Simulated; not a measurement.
# One crystal, many levels of theory: LuBrO (layers cut from the bulk crystal)

What gap does each level of theory give for LuBrO (layers cut from the bulk crystal), and in what time?

Method: density functionals, hybrids and G0W0, plane waves, PAW.

Report form: the programs' logs are mostly left out.

In doubt: one-shot GW on d or f shells is unsure (step 5), so the values of those runs are not to be relied on.

### Step 1. Starting point

The cell holds 6 atoms: 2 Br, 2 Lu and 2 O. Its edges and angles: a = 3.697 Å, b = 3.697 Å, c = 34.200 Å, α = 90.0°, β = 90.0°, γ = 90.0°. It derives from LuBrO. Vacuum lies along c.

The structure was relaxed with PBEsol-D3(BJ). At the settings of the band run the largest force is still 0.08 eV/Å. The runs that relaxed it are not among those shown. Spin-orbit coupling is left out unless a step names it. The Coulomb interaction is cut off across the vacuum.

The logs state that the PAW files were generated under PBE.

### Step 2. PBEsol on the 6×6×1 mesh

Levels along a band path and on the mesh show where this functional puts the band edges.

This step: DFT, PBEsol, plane waves, PAW; PAW set soft_1.

The input, input.yaml:

```yaml
crystal:
  lattice:
    - [3.696852347, 0.0, 0.0]
    - [0.0, 3.696852347, 0.0]
    - [0.0, 0.0, 34.2]
  atoms:
    - { symbol: Br, position: [0.5, 0.0, 0.4197104177] }
    - { symbol: Lu, position: [0.0, 0.5, 0.467370473] }
    - { symbol: O, position: [0.5, 0.5, 0.5] }
    - { symbol: O, position: [0.0, 0.0, 0.5] }
    - { symbol: Lu, position: [0.5, 0.0, 0.532629527] }
    - { symbol: Br, position: [0.0, 0.5, 0.5802895823] }
  periodic: [true, true, false]
kpoints:
  mp_grid: { grid: [6, 6, 1] }
  band_path:
    path: [[0, 0, 0], [0.5, 0, 0], [0.5, 0.5, 0], [0, 0.5, 0], [0, 0, 0]]
    npoints: 10
hamiltonian:
  xc: pbesol
  pseudopotentials: { kind: paw, paw: { folder: soft_1 }, xc_functional: pbe }
scf:
  occupations: { method: fermi_dirac, width: 0.02 }
  n_extra_bands: 6
output:
  eigenvalues: true
  forces: true
  stress: true
  write_density: true
  write_potential: true
  elf: true
  volumetric_format: npy
```

Launch:

```bash
> dft run input.yaml --threads 3 --pin off --max-ram 92160MiB --backend cuda --events-out ev --progress --plain --runs-dir out --devices 1 --max-vram 13GiB
```

Wall time 19 s (1 × NVIDIA H100 80GB HBM3 (shared by 6 runs) with 3 threads of AMD EPYC 7R13 (Zen 3), shared host); peak memory 1.1 GiB.

Numbers from this step:

- filled bands: 38
- gap: 4.340 eV
- valence top at: Γ
- conduction bottom at: Γ
- least direct gap: 4.340 eV
- cell height: 34.2 Å
- thickness between outer atoms: 5.492 Å
- ionisation potential (top face): 7.075 eV
- electron affinity (top face): 2.735 eV

Over mesh and path the gap is 4.340 eV, direct, at k = Γ.

### Step 3. PBEsol+SOC on the 6×6×1 mesh

This run has two-component orbitals with spin-orbit coupling.

This step: DFT, PBEsol with spin-orbit coupling, plane waves, PAW; PAW set soft_1.

The input, input.yaml:

```yaml
crystal:
  lattice:
    - [3.696852347, 0.0, 0.0]
    - [0.0, 3.696852347, 0.0]
    - [0.0, 0.0, 34.2]
  atoms:
    - { symbol: Br, position: [0.5, 0.0, 0.4197104177] }
    - { symbol: Lu, position: [0.0, 0.5, 0.467370473] }
    - { symbol: O, position: [0.5, 0.5, 0.5] }
    - { symbol: O, position: [0.0, 0.0, 0.5] }
    - { symbol: Lu, position: [0.5, 0.0, 0.532629527] }
    - { symbol: Br, position: [0.0, 0.5, 0.5802895823] }
  periodic: [true, true, false]
kpoints:
  mp_grid: { grid: [6, 6, 1] }
  band_path:
    path: [[0.0, 0.0, 0.0], [0.5, 0.0, 0.0], [0.5, 0.5, 0.0], [0.0, 0.5, 0.0]]
    npoints: 1
hamiltonian:
  xc: pbesol
  pseudopotentials: { kind: paw_fr, paw: { folder: soft_1 }, xc_functional: pbe }
scf:
  occupations: { method: fixed }
  n_extra_bands: 12
magnetization:
  noncollinear: true
  spin_orbit: true
output:
  eigenvalues: true
  forces: true
  stress: true
```

Run time: 21 s. Hardware: 1 × NVIDIA H100 80GB HBM3 (shared by 6 runs) with 3 threads; peak memory 1.2 GiB.

Numbers from this step:

- gap: 4.197 eV
- valence top at: Γ
- conduction bottom at: Γ
- least direct gap: 4.197 eV
- cell height: 34.2 Å
- thickness between outer atoms: 5.492 Å
- ionisation potential (top face): 6.935 eV
- electron affinity (top face): 2.738 eV

Over mesh and listed points the gap is 4.197 eV, direct, at k = Γ. PBEsol+SOC against PBEsol: 4.197 − 4.340 = −0.143 eV, with the same mesh, set of files (read in its fully relativistic form for the spin-orbit run) and cutoff, and both edges at the same k points. The spin-orbit run sees mesh and listed points alone, so its gap is an upper bound: the coupling can move an edge off these points, and the change over the zone, its sign included where it is small, is not known.

### Step 4. HSE06 on the 6×6×1 mesh

HSE06 mixes in a quarter of exact exchange at short range.

This step: DFT, HSE06, plane waves, PAW; PAW set soft_1.

input.yaml, the sections that differ from step 3:

```yaml
hamiltonian:
  xc: hse06
  pseudopotentials: { kind: paw, paw: { folder: soft_1 } }
scf:
  occupations: { method: fixed }
  n_extra_bands: 6
output:
  eigenvalues: true
# crystal, kpoints: as in step 3
# magnetization: removed
```

Run time: 93 s. Hardware: 1 × NVIDIA H100 80GB HBM3 (shared by 6 runs) with 3 threads; peak memory 1.9 GiB; 1.9 min of CPU time.

This step gave:

```
gap                             : 5.860 eV
valence top at                  : Γ
conduction bottom at            : Γ
least direct gap                : 5.860 eV
ionisation potential (top face) : 7.994 eV
electron affinity (top face)    : 2.133 eV
exact-exchange fraction         : 0.25
```

Over mesh and listed points the gap is 5.860 eV, direct, at k = Γ. HSE06 against PBEsol: 5.860 − 4.340 = +1.520 eV, with the same mesh, files and cutoff, and both edges at the same k points.

### Step 5. G0W0@PBEsol, 6×6×1 mesh, 556 empty bands, screening to 65 eV, PAW set soft_1 files

G0W0 replaces the xc potential by a self-energy built once from the orbitals of the start. Levels are corrected in the window of bands that the input names, at points of the mesh.

This step: G0W0 on PBEsol, plane waves, PAW; PAW set soft_1.

Edit input.yaml of step 4 so:

```diff
@@ -15,12 +15,13 @@
   mp_grid: { grid: [6, 6, 1] }
-  band_path:
-    path: [[0.0, 0.0, 0.0], [0.5, 0.0, 0.0], [0.5, 0.5, 0.0], [0.0, 0.5, 0.0]]
-    npoints: 1
 hamiltonian:
-  xc: hse06
-  pseudopotentials: { kind: paw, paw: { folder: soft_1 } }
+  xc: pbesol
+  pseudopotentials: { kind: paw, paw: { folder: soft_1 }, xc_functional: pbe }
 scf:
   occupations: { method: fixed }
-  n_extra_bands: 6
-output:
-  eigenvalues: true
+  convergence: { dr2_threshold: 1.0e-10 }
+gw:
+  n_empty_bands: 556
+  ecut_chi: 65.0
+  qp_bands: [v2, c2]
+  qp_kpoints: band_edges
+  screening: { model: contour_deformation }
```

It took 2.4 min on 1 × NVIDIA H100 80GB HBM3 (shared by 6 runs) with 3 threads; peak memory 2.6 GiB; 4.1 min of CPU time.

Numbers from this step:

| Item | Value |
| --- | --- |
| bands summed | 594 |
| plane waves in the screening matrix | 593 |
| G0W0 gap over the corrected points | 6.588 eV |
| k of the valence top | 0, 0, 0 |
| k of the conduction bottom | 0, 0, 0 |
| starting gap on the mesh | 4.340 eV |
| Z at the valence top | 0.7894 |
| Z at the conduction bottom | 0.8364 |
| least direct G0W0 gap over the corrected points | 6.588 eV |

Over 8 of 10 irreducible mesh points the G0W0 gap is 6.588 eV, direct, at k = Γ. The PBEsol gap of this run on the mesh is 4.340 eV. The two states that bound the G0W0 gap lie that far apart at the start, so the correction of the gap is 6.588 − 4.340 = +2.248 eV.

### Step 6. Gap and time by level

Each gap is the least one over the points named; times are wall times on shared hosts, not benchmarks. A G0W0 time includes the run's own self-consistent start. Runs with listed points see these and the mesh alone, so an edge that moves elsewhere is missed. Rows marked * are further runs, not shown as steps, whose inputs differ from the G0W0 step on the same start in the columns given; solver thresholds can differ too.

```csv
level,mesh,"files, cutoff","bands summed, screening",points,gap (eV),valence top,conduction bottom,least direct gap (eV),time
PBEsol,6×6×1,"soft_1 PAW, 420 eV",-,mesh and path,4.340,Γ,Γ,4.340,19 s
PBEsol+SOC,6×6×1,"soft_1 PAW, 420 eV",-,mesh and listed points,4.197,Γ,Γ,4.197,21 s
HSE06,6×6×1,"soft_1 PAW, 420 eV",-,mesh and listed points,5.860,Γ,Γ,5.860,93 s
G0W0@PBEsol*,6×6×1,"soft_1 PAW, 420 eV","267, 36 eV",9 of 10 irreducible mesh points,6.701,Γ,Γ,6.701,76 s
G0W0@PBEsol,6×6×1,"soft_1 PAW, 420 eV","594, 65 eV",8 of 10 irreducible mesh points,6.588,Γ,Γ,6.588,2.4 min
```

### Step 7. Outcome

```json
{
 "PBEsol, over mesh and path": "4.340 eV",
 "PBEsol+SOC, over mesh and listed points": "4.197 eV",
 "HSE06, over mesh and listed points": "5.860 eV",
 "G0W0@PBEsol (594 bands, 6×6×1), over 8 of 10 irreducible mesh points": "6.588 eV",
 "known limits": "finite bands, screening cutoff and k mesh; no spin-orbit coupling in G0W0; screening cutoff under 40 eV in some runs"
}
```

In words: The rows run from 4.197 eV (PBEsol+SOC) to 6.701 eV (G0W0@PBEsol (267 bands, 6×6×1)). They differ in bands and screening cutoff of G0W0 and the points over which the gap was sought as well as in level, so only pairs that share these are like for like. PBEsol+SOC against PBEsol: 4.197 − 4.340 = −0.143 eV, with the same mesh, set of files (read in its fully relativistic form for the spin-orbit run) and cutoff, and both edges at the same k points. The spin-orbit run sees mesh and listed points alone, so its gap is an upper bound: the coupling can move an edge off these points, and the change over the zone, its sign included where it is small, is not known. HSE06 against PBEsol: 5.860 − 4.340 = +1.520 eV, with the same mesh, files and cutoff, and both edges at the same k points. G0W0@PBEsol (594 bands, 6×6×1) moves the gap of its own start on the mesh by 6.588 − 4.340 = +2.248 eV, between the same two levels. Both edges that PBEsol shows over mesh and path lie at k points where levels were corrected. Levels at other points were not corrected, so a lower G0W0 gap elsewhere in the zone is not ruled out. What spin-orbit coupling does to the G0W0 levels was not computed, so no sum with the G0W0 gap is formed. For G0W0@PBEsol: from 267 bands and 36 eV to 594 bands and 65 eV the gap moves by 6.588 − 6.701 = −0.113 eV; bands and screening cutoff rise together, so their parts are not told apart. Two runs can't test a law of convergence, so the limit is not known. The G0W0 runs are scalar-relativistic. The cell holds Lu; where the f levels lie against the gap was not analysed here. No pair of G0W0 runs that differ in the mesh alone is shown (6×6×1 is a supercell whose nearest images lie 22 Å apart), so the error from the mesh is not known here. G0W0 is shown with one set of atomic data (soft_1 PAW), so the error from the files is not known here. A screening cutoff under 40 eV is crude: G0W0@PBEsol with 267 bands at 36 eV.

[Paths, hosts, dates, memory and timing lines, banners, echoed tables and standing remarks are left out of the program output.]

[Logs are printed without paths, hosts, clocks, repeated set-up lines and the standing remarks that a program may print on its own settings, such as how far it seeks lower states.]

[Runs of the session that timed out or met a known fault of the program may be left out.]

[Cells called generated may have been cut or substituted from an entry of the Crystallography Open Database or the Materials Project.]

[Hosts, paths, dates, database ids (printed as entryN), source tags and the programs' standing remarks are cut or masked in the printed files.]
